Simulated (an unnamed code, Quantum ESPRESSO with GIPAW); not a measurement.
# Solid-state NMR of LiCaAlF6 (Colquiriite) by GIPAW, part 2 of 2

The task is to compute NMR shifts of LiCaAlF6 (Colquiriite) site by site and to simulate its spectra.

Quantum ESPRESSO with GIPAW; PBEsol.

So far. Step 3 (GIPAW: job nmr): An axis of order three or more runs through Ca, Al and Li, so two principal values coincide and the skew is ±1. In this run the largest span is that of F (site symmetry 1), with principal values 253.3, 260.0 and 356.9 ppm.

## (4) Field gradients

Level of this step: DFT, PBEsol, plane-wave PAW, default files, scalar-relativistic, field gradients (unnamed code).

43Ca and 27Al have a quadrupole moment, which couples to the field gradient and broadens the lines. The gradient is a property of the ground-state density and needs no response; it is taken from a second code that counts the whole PAW charge. C_Q = eQV_zz/h, with Q = -0.0408 barn for 43Ca, 0.1466 barn for 27Al.

This step: DFT, PBEsol, plane-wave PAW, default files (PAW set soft_2), scalar-relativistic, field gradients (unnamed code), on the same atoms.

Contents of input.yaml:

```yaml
crystal:
  lattice:
    - [4.996, 0.0, 0.0]
    - [-2.498, 4.3266629173, 0.0]
    - [0.0, 0.0, 9.636]
  atoms:
    - { symbol: Ca, position: [0.0, 0.0, 0.5] }
    - { symbol: Ca, position: [0.0, 0.0, 0.0] }
    - { symbol: Al, position: [0.33333333, 0.66666667, 0.75] }
    - { symbol: Al, position: [0.66666667, 0.33333333, 0.25] }
    - { symbol: F, position: [0.6262615875, 0.6541173789, 0.6428165657] }
    - { symbol: F, position: [0.3458826211, 0.9721442085, 0.6428165657] }
    - { symbol: F, position: [0.0278557915, 0.3737384125, 0.6428165657] }
    - { symbol: F, position: [0.3458826211, 0.3737384125, 0.8571834343] }
    - { symbol: F, position: [0.0278557915, 0.6541173789, 0.8571834343] }
    - { symbol: F, position: [0.6262615875, 0.9721442085, 0.8571834343] }
    - { symbol: F, position: [0.3737384125, 0.3458826211, 0.3571834343] }
    - { symbol: F, position: [0.6541173789, 0.0278557915, 0.3571834343] }
    - { symbol: F, position: [0.9721442085, 0.6262615875, 0.3571834343] }
    - { symbol: F, position: [0.6541173789, 0.6262615875, 0.1428165657] }
    - { symbol: F, position: [0.9721442085, 0.3458826211, 0.1428165657] }
    - { symbol: F, position: [0.3737384125, 0.0278557915, 0.1428165657] }
    - { symbol: Li, position: [0.66666667, 0.33333333, 0.75] }
    - { symbol: Li, position: [0.33333333, 0.66666667, 0.25] }
kpoints:
  mp_grid: { grid: [4, 4, 2] }
scf:
  occupations: { method: fixed }
hamiltonian:
  xc: pbesol
  pseudopotentials: { kind: paw, frozen_core: stored }
output:
  forces: false
  stress: false
  efg: { quadrupole_moments_barn: { Ca: -0.0408, Al: 0.1466, Li: -0.0401 } }
  write_density: true
  write_potential: true
  elf: true
  volumetric_format: npy
```

Launch:

```bash
$ dft run input.yaml --threads 4 --pin off --max-ram 16384MiB --backend cpu --events-out ev --progress --plain --runs-dir out
```

The log of the run:

```text
[... set-up, SCF cycles and energies left out ...]
--- PAW observables at the nuclei: V_zz in 10²¹ V/m², potentials from the cell's mean, atoms counted from 1 ---
  atom   1  Ca V_zz =    -1.092978   η = 0.0000   by run symmetry: allowed   C_q = +1.0783 MHz
  atom   2  Ca V_zz =    -1.092978   η = 0.0000   by run symmetry: allowed   C_q = +1.0783 MHz
  atom   3  Al V_zz =    +0.185134   η = 0.0000   by run symmetry: allowed   C_q = +0.6563 MHz
  atom   4  Al V_zz =    +0.185134   η = 0.0000   by run symmetry: allowed   C_q = +0.6563 MHz
  atom   5  F  V_zz =    +6.398851   η = 0.4930   by run symmetry: allowed
  atom   6  F  V_zz =    +6.398851   η = 0.4930   by run symmetry: allowed
  atom   7  F  V_zz =    +6.398851   η = 0.4930   by run symmetry: allowed
  atom   8  F  V_zz =    +6.398851   η = 0.4930   by run symmetry: allowed
  atom   9  F  V_zz =    +6.398851   η = 0.4930   by run symmetry: allowed
  atom  10  F  V_zz =    +6.398851   η = 0.4930   by run symmetry: allowed
  atom  11  F  V_zz =    +6.398851   η = 0.4930   by run symmetry: allowed
  atom  12  F  V_zz =    +6.398851   η = 0.4930   by run symmetry: allowed
  atom  13  F  V_zz =    +6.398851   η = 0.4930   by run symmetry: allowed
  atom  14  F  V_zz =    +6.398851   η = 0.4930   by run symmetry: allowed
  atom  15  F  V_zz =    +6.398851   η = 0.4930   by run symmetry: allowed
  atom  16  F  V_zz =    +6.398851   η = 0.4930   by run symmetry: allowed
  atom  17  Li V_zz =    -0.000209   η = 0.0000   by run symmetry: allowed   C_q = +0.0002 MHz
  atom  18  Li V_zz =    -0.000209   η = 0.0000   by run symmetry: allowed   C_q = +0.0002 MHz
--- Band table (eV; the first three rows and the last of 8) ---
  k-point 0: bands = ["-38.5791", "-38.5791", "-34.2993", "-34.2989", "-19.3117", "-19.2154", "-18.6280", "-18.5337", "-18.5337", "-18.4961", "-18.4172", "-18.4172", "-18.3516", "-18.3516", "-18.2112", "-18.2112", "-15.2507", "-15.2507", "-15.2326", "-15.2128", "-15.2128", "-15.1670", "-2.8254", "-2.5940", "-1.7682", "-1.7682", "-1.5286", "-1.5286", "-1.2541", "-1.1853", "-1.1095", "-1.0642", "-1.0642", "-0.7802", "- [...]
  k-point 1: bands = ["-38.5791", "-38.5791", "-34.2991", "-34.2991", "-19.2677", "-19.2677", "-18.5581", "-18.5581", "-18.4944", "-18.4944", "-18.4944", "-18.4944", "-18.2626", "-18.2626", "-18.2626", "-18.2626", "-15.2317", "-15.2317", "-15.2317", "-15.2317", "-15.1996", "-15.1996", "-2.7082", "-2.7082", "-1.6583", "-1.6583", "-1.6583", "-1.6583", "-1.2513", "-1.2513", "-0.9589", "-0.9589", "-0.9353", "-0.9353", "- [...]
  k-point 2: bands = ["-38.5791", "-38.5791", "-34.2990", "-34.2986", "-19.2251", "-19.1936", "-18.5970", "-18.5777", "-18.5693", "-18.5498", "-18.5313", "-18.4189", "-18.3159", "-18.2713", "-18.2548", "-18.2219", "-15.2551", "-15.2248", "-15.2239", "-15.2198", "-15.1995", "-15.1702", "-2.7828", "-2.6975", "-1.7537", "-1.6264", "-1.5627", "-1.4792", "-1.4523", "-1.3107", "-1.0917", "-1.0043", "-0.7925", "-0.6795", "- [...]
  k-point 7: bands = ["-38.5790", "-38.5790", "-34.2985", "-34.2985", "-19.1397", "-19.1338", "-18.6761", "-18.6583", "-18.6094", "-18.5772", "-18.4401", "-18.4324", "-18.3412", "-18.3345", "-18.2351", "-18.1963", "-15.2515", "-15.2378", "-15.2174", "-15.2077", "-15.1857", "-15.1600", "-2.7472", "-2.7340", "-1.6991", "-1.6803", "-1.4541", "-1.4478", "-1.4165", "-1.2633", "-0.9904", "-0.8794", "-0.8181", "-0.6704", "- [...]

[the lines on potentials at the nuclei are left out]
```

Wall time 4.2 s (4 threads of Arm Neoverse V1, shared host); peak memory 0.66 GiB; 11 s of CPU time.

Among nuclei of half-integer spin the second-order effect is largest for 43Ca on Ca (spin 7/2, C_Q 1.08 MHz): at 9.4 T it moves the centre of gravity of the MAS line by -4.1 ppm from δ_iso, and by a quarter of that at twice the field, by δ_Q = −(3/40)(C_Q/ν0)²(1 + η²/3)[I(I+1) − 3/4]/[I²(2I−1)²] × 10⁶ ppm with ν0 = 27.0 MHz.

## (5) From shieldings to shifts

A shielding is counted from the bare nucleus and a shift from a reference compound, with the opposite sign. A fitted line does better than one reference, as its slope takes up part of the functional's error. For ¹H and ⁷Li, with little paramagnetic shielding, slope and scatter come mostly from geometry, vibration and the shape term.

Shifts follow from reference lines fitted to measured solids with this functional and these files. 7Li: δ = (87.45 − σ), zero at aqueous Li+, fitted to 8 measured values, from Li2CO3, Li2O, Li2S, Li2Si2O5, LiBr, LiCl, LiF and LiPF6, with a scatter of 0.96 ppm r.m.s., with σ taken with the shape term of a sphere (7.5 ppm here); 43Ca: δ = (1116 − σ) / 1.218, zero at aqueous Ca2+, fitted to 5 measured values, from CaCl2, CaCrO4, Ca(OH)2, CaSO4·2H2O and CaO, with a scatter of 6.0 ppm r.m.s., with σ taken with the shape term of a sphere (7.5 ppm here). Kinds of site that fitted badly were split off after the misses were seen, so the scatter is that of the points kept.

Covalently bonded atoms count as neighbours within 1.18 times the sum of their radii. Otherwise a cation's neighbours lie within 1.2 times its shortest bond (1.3 for large cations, each anion's radius taken off where they differ), and an anion's are the cations that count it.

| site | atom no. | atoms in cell | surroundings | bonds (Å) | δ_iso (ppm) | C_Q (MHz) | η_Q |
| --- | --- | --- | --- | --- | --- | --- | --- |
| Ca | 1 | 2 | CaF6 | 2.267 | -18 | 1.08 | 0.00 |
| Al | 3 | 2 | AlF6 | 1.818 | - | 0.66 | 0.00 |
| F | 5 | 12 | bound to AlLiCa | 1.82 to 2.27 | - | - | - |
| Li | 17 | 2 | LiF6 | 2.000 | -1.09 | 0.000 | 0.00 |

Simulated spectrum, 7Li fast MAS, 20 T (331.0 MHz), lines broadened by 0.5 ppm; rigid lattice, with dipolar and J couplings and satellite transitions left out: a single narrow line at -1.09 ppm.

Simulated spectrum: 43Ca fast MAS, 9.4 T (27.0 MHz), central transition to second order, lines broadened by 3 ppm; rigid lattice, with dipolar and J couplings and satellite transitions left out.

δ (ppm), intensity and a bar:
```
     -6.7       0.00 
     -7.8       0.00 
     -8.8       0.01 
     -9.8       0.01 
    -10.8       0.01 
    -11.8       0.01 
    -12.9       0.01 
    -13.8       0.02 #
    -14.9       0.03 #
    -15.9       0.05 ##
    -16.9       0.14 ####
    -17.9       0.38 ###########
    -18.9       0.76 #######################
    -20.0       0.99 ##############################
    -20.4       1.00 ##############################
    -20.9       0.98 #############################
    -22.0       0.94 ############################
    -23.0       0.90 ###########################
    -24.0       0.75 ######################
    -25.0       0.46 ##############
    -26.0       0.24 #######
    -27.0       0.14 ####
    -28.0       0.08 ##
    -29.1       0.04 #
    -30.1       0.02 #
    -31.1       0.01 
    -32.1       0.01 
    -33.1       0.01 
    -34.1       0.01 
    -35.1       0.00 
    -36.2       0.00 
    -37.1       0.00 
    -38.2       0.00 
    -39.2       0.00 
    -40.2       0.00
```

Most prominent maxima (ppm: height): -20.4: 1.00.

## (6) What the settings change

Each row names what was changed: non-relativistic files show the scalar-relativistic share.

Changes of σ_iso (ppm) against the run above (PBEsol, cutoffs 55 and 330 Ry, mesh 3×3×2).

| run | f-sum miss | Ca | Al | F | Li |
| --- | --- | --- | --- | --- | --- |
| non-relativistic files | 0.031 | -8.6 | -0.7 | -0.6 | -0.01 |

## (7) Summary of results

- 7Li shift: -1.09 ppm
- 43Ca shift: -18 ppm
- 43Ca size of C_Q: 1.08 MHz
- 27Al shielding without shape term: 541.5 ppm
- 27Al size of C_Q: 0.66 MHz
- 19F shielding without shape term: 290.1 ppm

7Li has one site (LiF6), with isotropic shift -1.09 ppm. 43Ca has one site (CaF6), with isotropic shift -18 ppm and C_Q 1.08 MHz. A finer mesh and a higher cutoff were not carried through on these files. Semilocal functionals place the empty 3d states of Ca too low, which is known to deshield neighbouring F too much. This build of gipaw.x prints that it is not audited and that its numbers are no references by themselves. It also reports spline_ps as false although the input sets it; why was not traced. The field gradients use PAW files made for PBE. The sphere term behind these shifts is unreliable in hexagonal and trigonal cells, by up to a few ppm.

[Banner, clock, file and message-heading lines were taken out of the pw.x and gipaw.x logs.]

[Logs are printed without paths, hosts, clocks, repeated set-up lines and the standing remarks that a program may print on its own settings, such as how far it seeks lower states.]

[Hosts, paths, dates, database ids (printed as entryN), source tags and the programs' standing remarks are cut or masked in the printed files.]

[Where no reference line passes its bar on scatter, no shift is given, so a measured shift of this compound may stand uncompared.]

[This study's Quantum ESPRESSO runs used a patched development version (8.0dev).]
